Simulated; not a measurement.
# ZnO (P6_3mc):H_O, thermodynamic levels from a 72-atom cell

Wanted: the transition levels of a hydrogen on a lattice site in ZnO (P6_3mc), from a cell of 72 host atoms with 1 O taken out and 1 H put in.

Main program and level: unnamed code; place-levels on r2SCAN runs: charge-transition levels and formation energies with image-charge correction and potential alignment at the atomic sites; PAW set soft_1.

Experimental background.

For ZnO, wurtzite (bulk crystal), “Band structure of ZnO from resonant x-ray emission spectroscopy” (2008, arxiv:0805.4641) quotes earlier work: band gap (fundamental direct gap at Gamma, experimental literature value) 3.4 eV [Rounded literature value quoted in passing for comparison with theory; sample, method and …].

### Step 1. Set-up

The cell holds 72 atoms: 36 Zn, 35 O and 1 H. Cell: a = 9.705 Å, b = 9.705 Å, c = 10.424 Å, α = 90.0°, β = 90.0°, γ = 120.0°. It derives from ZnO (space group P6_3mc). Nearest the centre at fractional (0.556, 0.444, 0.440): H35 at 0.00 Å, Zn30 at 1.97 Å, Zn62 at 1.97 Å, Zn38 at 1.97 Å, Zn33 at 1.98 Å, O32 at 3.21 Å, O28 at 3.21 Å, O64 at 3.21 Å.

Screening for the image-charge correction: ε∞ = (5.30, 5.30, 5.34), ε0 = (10.07, 10.07, 10.93), from a response run on this crystal (DFPT, PBEsol) at that run's own cell.

The cell's shortest repeat is 9.7 Å.

### Step 2. Charge states

A transition level is the Fermi level at which two charge states cost the same, so each charge needs its own total energy, at its own relaxed structure.

Random displacements of about 0.05 Å break the site symmetry at the start, so that the relaxation can reach a distorted minimum if there is one. Forces are taken at one point at (¼, ¼, ¼). The cell holds 1 electron more than the neutral one, with a uniform background that keeps it neutral on the whole.

The sampling was tested on the host first: at the k-points planned (1x1x1 shifted 0.25 0.25 0.25) its energy lies -0.008 eV an atom from the dense-mesh value, under the bound of 0.02 eV set for this test; that bounds the host's error, not the defect's.

One state's input; the others differ in charge, spin, start and seed, and in occupations where the table says so.

The input, qm1.relax/input.yaml:

```yaml
crystal:
  lattice:
    - [9.70468648, 0.0, 0.0]
    - [-4.85234324, 8.40450503, 0.0]
    - [0.0, 0.0, 10.424417]
  atoms:
    - { symbol: Zn, position: [0.22222222, 0.11111111, 0.25020876] }
    - { symbol: Zn, position: [0.11111111, 0.22222222, 0.00020876] }
    - { symbol: O, position: [0.22222222, 0.11111111, 0.43994624] }
[... 2 atom lines left out ...]
    - { symbol: Zn, position: [0.11111111, 0.22222222, 0.50020876] }
[... 4 atom lines left out ...]
    - { symbol: O, position: [0.22222222, 0.44444444, 0.43994624] }
[... 15 atom lines left out ...]
    - { symbol: O, position: [0.55555556, 0.11111111, 0.43994624] }
    - { symbol: O, position: [0.44444444, 0.22222222, 0.18994624] }
[... 1 atom line left out ...]
    - { symbol: Zn, position: [0.44444444, 0.22222222, 0.50020876] }
[... 1 atom line left out ...]
    - { symbol: O, position: [0.44444444, 0.22222222, 0.68994624] }
    - { symbol: Zn, position: [0.55555556, 0.44444444, 0.25020876] }
[... 1 atom line left out ...]
    - { symbol: H, position: [0.55555556, 0.44444444, 0.43994624] }
    - { symbol: O, position: [0.44444444, 0.55555556, 0.18994624] }
    - { symbol: Zn, position: [0.55555556, 0.44444444, 0.75020876] }
    - { symbol: Zn, position: [0.44444444, 0.55555556, 0.50020876] }
[... 1 atom line left out ...]
    - { symbol: O, position: [0.44444444, 0.55555556, 0.68994624] }
[... 2 atom lines left out ...]
    - { symbol: O, position: [0.55555556, 0.77777778, 0.43994624] }
[... 10 atom lines left out ...]
    - { symbol: Zn, position: [0.77777778, 0.22222222, 0.50020876] }
[... 4 atom lines left out ...]
    - { symbol: O, position: [0.88888889, 0.44444444, 0.43994624] }
    - { symbol: O, position: [0.77777778, 0.55555556, 0.18994624] }
[... 1 atom line left out ...]
    - { symbol: Zn, position: [0.77777778, 0.55555556, 0.50020876] }
[... 1 atom line left out ...]
    - { symbol: O, position: [0.77777778, 0.55555556, 0.68994624] }
[... 2 atom lines left out ...]
    - { symbol: O, position: [0.88888889, 0.77777778, 0.43994624] }
[... 4 atom lines left out ...]
    - { symbol: O, position: [0.77777778, 0.88888889, 0.68994624] }
  host:
    repeats: [3, 3, 2]
    atoms:
      - { symbol: Zn, position: [0.66666667, 0.33333333, 0.50041752] }
      - { symbol: Zn, position: [0.33333333, 0.66666667, 0.00041752] }
      - { symbol: O, position: [0.66666667, 0.33333333, 0.87989248] }
      - { symbol: O, position: [0.33333333, 0.66666667, 0.37989248] }
total_charge: -1
basis:
  ecutwfc: 500
  xc_grid: 2
hamiltonian:
  xc: r2scan
  pseudopotentials: { kind: paw, paw: { folder: soft_1 } }
kpoints:
  mp_grid: { grid: [1, 1, 1], shift: [0.25, 0.25, 0.25] }
scf:
  occupations: { method: fixed }
  max_iter: 60
output:
  forces: true
  charged_corrections:
    epsilon: [5.3, 5.3, 5.34]
    static_epsilon: [10.07, 10.07, 10.93]
    defect_position: [0.555556, 0.444444, 0.439946]
relax:
  f_tol: 0.02
  max_steps: 80
  random_displacement: { amplitude: 0.05, seed: 538 }
checkpoint:
  write: "../qm1.relax.run"
  compress: false
  write_wavefunctions: true
  write_every: 100000
```

On the command line:

```sh
dft run input.yaml --threads 4 --pin off --max-ram 15073MiB --backend cpu --events-out ev --progress --plain --runs-dir out
```

Defect states can disperse in a cell of this size, so the energy is taken again at a 2×2×2 shifted mesh, on the relaxed structure.

The run of this state that the levels use, under r2SCAN:

The input, qm1.point/input.yaml:

```yaml
crystal:
  checkpoint: "../qm1.relax.run"
  host: checkpoint
total_charge: -1
basis:
  ecutwfc: 500
  xc_grid: 2
hamiltonian:
  xc: r2scan
  pseudopotentials: { kind: paw, paw: { folder: soft_1 } }
kpoints:
  mp_grid: { grid: [2, 2, 2], shift: [0.5, 0.5, 0.5] }
scf:
  occupations: { method: fermi_dirac, width: 0.01 }
  max_iter: 60
output:
  forces: true
  eigenvalues: true
  charged_corrections:
    epsilon: [5.3, 5.3, 5.34]
    static_epsilon: [10.07, 10.07, 10.93]
    defect_position: [0.555556, 0.444444, 0.439946]
  eigenstates: { localisation: true }
  populations: true
  band_densities: [{ bands: [v1, v1] }, { bands: [c1, c1] }]
  write_density: true
  write_potential: true
  volumetric_format: npy
checkpoint:
  read: "../qm1.relax.run"
  write: "../qm1.point.run"
  compress: false
  write_wavefunctions: false
  write_every: 100000
```

Relaxations under r2SCAN at one point at (¼, ¼, ¼); times on 4 threads of Arm Neoverse V2, shared host:

| charge | moment (μB) | occupations | outcome | steps | largest displacement against the far atoms (Å) | time |
| --- | --- | --- | --- | --- | --- | --- |
| −1 | 0 | fixed | converged | 5 | 0.06 | 2.6 min |
| 0 | 1 | fixed | converged | 4 | 0.06 | 4.8 min |
| +1 | 0 | fixed | converged | 5 | 0.09 | 2.6 min |
| +2 | 1 | fixed | converged | 6 | 0.08 | 6.7 min |
| −1 | 2 | fixed | converged | 12 | 0.68 | 14 min |

Single points under r2SCAN at a 2×2×2 shifted mesh; times on 4 threads of Arm Neoverse V2, shared host:

| charge | moment (μB) | occupations | outcome | time |
| --- | --- | --- | --- | --- |
| −1 | 0 | fermi-dirac | converged | 3.4 min |
| 0 | 1 | fermi-dirac | converged | 7.7 min |
| +1 | 0 | fermi-dirac | converged | 2.9 min |
| +2 | 1 | fermi-dirac | converged | 8.9 min |
| −1 | 2 | fermi-dirac | converged | 7 min |

Distances (Å) from H35 to the nearest atoms after relaxation with r2SCAN:

| charge | moment (μB) | 1. | 2. | 3. | 4. | 5. | 6. |
| --- | --- | --- | --- | --- | --- | --- | --- |
| −1 | 0 | Zn 1.97 | Zn 2.00 | Zn 2.01 | Zn 2.03 | O 3.14 | O 3.15 |
| −1 | 2 | Zn 1.74 | Zn 1.75 | Zn 2.02 | Zn 2.63 | O 2.73 | O 2.78 |
| 0 | 1 | Zn 2.00 | Zn 2.01 | Zn 2.03 | Zn 2.04 | O 3.16 | O 3.16 |
| +1 | 0 | Zn 1.99 | Zn 1.99 | Zn 2.08 | Zn 2.09 | O 3.14 | O 3.15 |
| +2 | 1 | Zn 1.96 | Zn 2.03 | Zn 2.05 | Zn 2.09 | O 3.13 | O 3.16 |

### Step 3. place-levels, r2SCAN

A charged cell interacts with its images and the background, and its potential has another zero than the host's. place-levels removes the first by a point-charge model, screened by the static dielectric constant since the ions have relaxed around the charge, and the second by comparing potentials at atoms far from the defect.

The host is a run of the defect-free crystal in the same cutoffs, grids and k-points, so that basis and sampling errors cancel in part in the differences. The host is run in a cell of 4 atoms on a matching mesh. Its band edges are searched through the zone by a band path, so the gap is smaller than, or equal to, that on the mesh. Chemical potentials are energies per atom of O (O2 molecule) and H (H2 molecule), run with the same functional and cutoff.

The input, levels.point.yaml:

```yaml
host:
  run: host.point.run
states: [qm1.point.run, q0_M1.point.run, qp1.point.run, qp2_M1.point.run, qm1_M2.point.run]
geometry_from:
  qm1.point.run: qm1.relax.run
  q0_M1.point.run: q0_M1.relax.run
  qp1.point.run: qp1.relax.run
  qp2_M1.point.run: qp2_M1.relax.run
  qm1_M2.point.run: qm1_M2.relax.run
  host.point.run: host.relax.run
chemical_potentials:
  O:
    energy: -565.989614
    dataset: <sha256 of the dataset>
  H:
    energy: -15.945394
    dataset: "<sha256 of the dataset>"
epsilon: [5.3, 5.3, 5.34]
static_epsilon: [10.07, 10.07, 10.93]
vertical:
  - { from: qm1.point.run, to: qm1.point_neutral.run }
  - { from: qp1.point.run, to: qp1.point_neutral.run }
  - { from: qp2_M1.point.run, to: qp2_M1.point_neutral.run }
  - { from: qm1_M2.point.run, to: qm1_M2.point_neutral.run }
```

On the command line:

```sh
dft place-levels levels.point.yaml -- --threads 4 --pin off --max-ram 15073MiB
```

Numbers of over 12 decimals in the logs are rounded to 6 here.

The log of the run:

```text
[... repeated set-up lines and file paths are left out, and long positions are rounded to six places ...]
(+2/+1) 0.000 eV above the valence edge (-0.428 eV without the band-filling correction), 1.235 eV under the conduction edge
(+1/0) 1.264 eV above the valence edge (+2.117 eV without the band-filling correction), in the conduction band
(0/-1) 1.273 eV above the valence edge (+2.374 eV without the band-filling correction), in the conduction band
formation energy of charge +2: +2.592 eV with the Fermi level at the valence edge
formation energy of charge +1: +2.592 eV with the Fermi level at the valence edge
formation energy of charge 0: +3.856 eV with the Fermi level at the valence edge
formation energy of charge -1: +5.129 eV with the Fermi level at the valence edge
vertical -1 to 0: no energy, since no alignment is typed
  the change from vertical[0].from (qm1.point.run) to vertical[0].to (qm1.point_neutral.run): by its potential at epsilon [5.3, 5.3, 5.34] it stands at 0.088 0.893 0.444, with an rms radius of about 6.4 Å (3.6 3.5 3.9 Å across the planes of the cell's [...]
vertical +1 to 0: no energy, since no alignment is typed
  the change from vertical[1].from (qp1.point.run) to vertical[1].to (qp1.point_neutral.run): by its potential at epsilon [5.3, 5.3, 5.34] it stands at 0.117 0.953 0.444, with an rms radius of about 6.5 Å (3.6 3.6 4.1 Å across the planes of the cell's [...]
vertical +2 to 0: no energy, since no alignment is typed
  the change from vertical[2].from (qp2_M1.point.run) to vertical[2].to (qp2_M1.point_neutral.run): by its potential at epsilon [5.3, 5.3, 5.34] it stands at 0.030 0.968 0.955, with an rms radius of about 5.7 Å (3.2 3.2 3.5 Å across the planes of the cell's [...]
vertical -1 to 0: no energy, since no alignment is typed
  the change from vertical[3].from (qm1_M2.point.run) to vertical[3].to (qm1_M2.point_neutral.run): by its potential at epsilon [5.3, 5.3, 5.34] it stands at 0.559 0.439 0.424, with an rms radius of about 4.2 Å (2.5 2.3 2.6 Å across the planes of the cell's [...]
  edges by r2scan, gap 1.235 eV; the host is sampled to repeats of 19.41 Å
  the defect's cells are sampled to repeats of 19.41 Å, like sampling
  charge +2: -139678.3490 eV with its correction of +0.359 eV, at epsilon [10.07, 10.07, 10.93], aligned at sites: -0.2391 eV, mean over 33 atomic sites at or beyond 4.85 Å from the defect at [0.5556, 0.4444, 0.4399], with +0.004723 for the charge's moments [...]
  states[3] (qp2_M1.point.run): levels filled in part (TS 0.006 eV): its energy is of no whole electron's
  charge +1: -139671.8594 eV with its correction of +0.132 eV, at epsilon [10.07, 10.07, 10.93], aligned at sites: -0.0770 eV, mean over 33 atomic sites at or beyond 4.85 Å from the defect at [0.5556, 0.4444, 0.4399], with +0.000000 for the charge's moments [...]
  charge 0: +0.000 eV for its dipole among its images, +0.000 omitted
  charge -1: -139653.5324 eV with its correction of +0.122 eV, at epsilon [10.07, 10.07, 10.93], aligned at sites: +0.0876 eV, mean over 33 atomic sites at or beyond 4.85 Å from the defect at [0.5556, 0.4444, 0.4399], with +0.000000 for the charge's moments [...]
  charge -1: states[4] (qm1_M2.point.run) stands 0.865 eV higher, with a moment of 2.00 μB against 0.00
  of states[3] (qp2_M1.point.run): it parts from the run at its places by a charge that spreads by about 3.2 Å along one vector (1.5 Å or more is wide), by its potential at epsilon [5.3, 5.3, 5.34], taken for that of held ions (one typed too small widens it), [...]
  of states[2] (qp1.point.run): how wide its charge is, is not read beside other atoms or cores, and a band state would take no correction. [...]
  of states[1] (q0_M1.point.run): a band-filling correction moves a carrier to the host's band edge, which changes its energy by -0.853 eV; [...]
  of states[0] (qm1.point.run): it parts from the run at its places by a charge that spreads by about 3.6 Å along one vector (1.5 Å or more is wide), by its potential at epsilon [5.3, 5.3, 5.34], taken for that of held ions (one typed too small widens it), [...]
  of states[4] (qm1_M2.point.run): it parts from the run at its places by a charge that spreads by about 2.5 Å along one vector (1.5 Å or more is wide), by its potential at epsilon [5.3, 5.3, 5.34], taken for that of held ions (one typed too small widens it), [...]
  of vertical[0].from (qm1.point.run): its displacements don't fall off away from the defect: farther atoms stand 0.013 Å off the host's places. [...]
  of vertical[0].to (qm1.point_neutral.run): its displacements don't fall off away from the defect: farther atoms stand 0.013 Å off the host's places. [...]
  of vertical[1].from (qp1.point.run): it parts from the run at its places by a charge that spreads by about 3.6 Å along one vector (1.5 Å or more is wide), by its potential at epsilon [5.3, 5.3, 5.34], taken for that of held ions (one typed too small widens [...]
  of vertical[1].to (qp1.point_neutral.run): its moments are held at its close (magnetization.spin_locking), by a field of 0.224 eV a Bohr magneton, and its energy and levels are of the state that this holds: a run that lets them go can end lower; [...]
  vertical[2].from (qp2_M1.point.run): levels filled in part (TS 0.006 eV): its energy is of no whole electron's
  of vertical[2].from (qp2_M1.point.run): its moments are held at its close (magnetization.spin_locking), by a field of 0.021 eV a Bohr magneton, and its energy and levels are of the state that this holds: a run that lets them go can end lower; [...]
  of vertical[2].to (qp2_M1.point_neutral.run): its moments are held at its close (magnetization.spin_locking), by a field of 0.221 eV a Bohr magneton, and its energy and levels are of the state that this holds: a run that lets them go can end lower; [...]
  of vertical[3].from (qm1_M2.point.run): its displacements don't fall off away from the defect: farther atoms stand 0.021 Å off the host's places. [...]
  of vertical[3].to (qm1_M2.point_neutral.run): its displacements don't fall off away from the defect: farther atoms stand 0.021 Å off the host's places. [...]
```

Elapsed: 0.55 s, on 4 threads of Arm Neoverse V2, shared host.

[end of part 1 of 2]

[Logs are printed without paths, hosts, clocks, repeated set-up lines and the standing remarks that a program may print on its own settings, such as how far it seeks lower states.]

[Hosts, paths, dates, database ids (printed as entryN), source tags and the programs' standing remarks are cut or masked in the printed files.]

[Where a table of states has a column of steps, it counts the stored structures, which are thinned; the runs took as many ionic steps or more.]

[A defect's name tells the site on which it was built; relaxed atoms can leave that site.]

[For some hosts the program warned that the k-mesh of the response run may be too coarse for force constants and the static dielectric constant; such warnings are not shown here.]
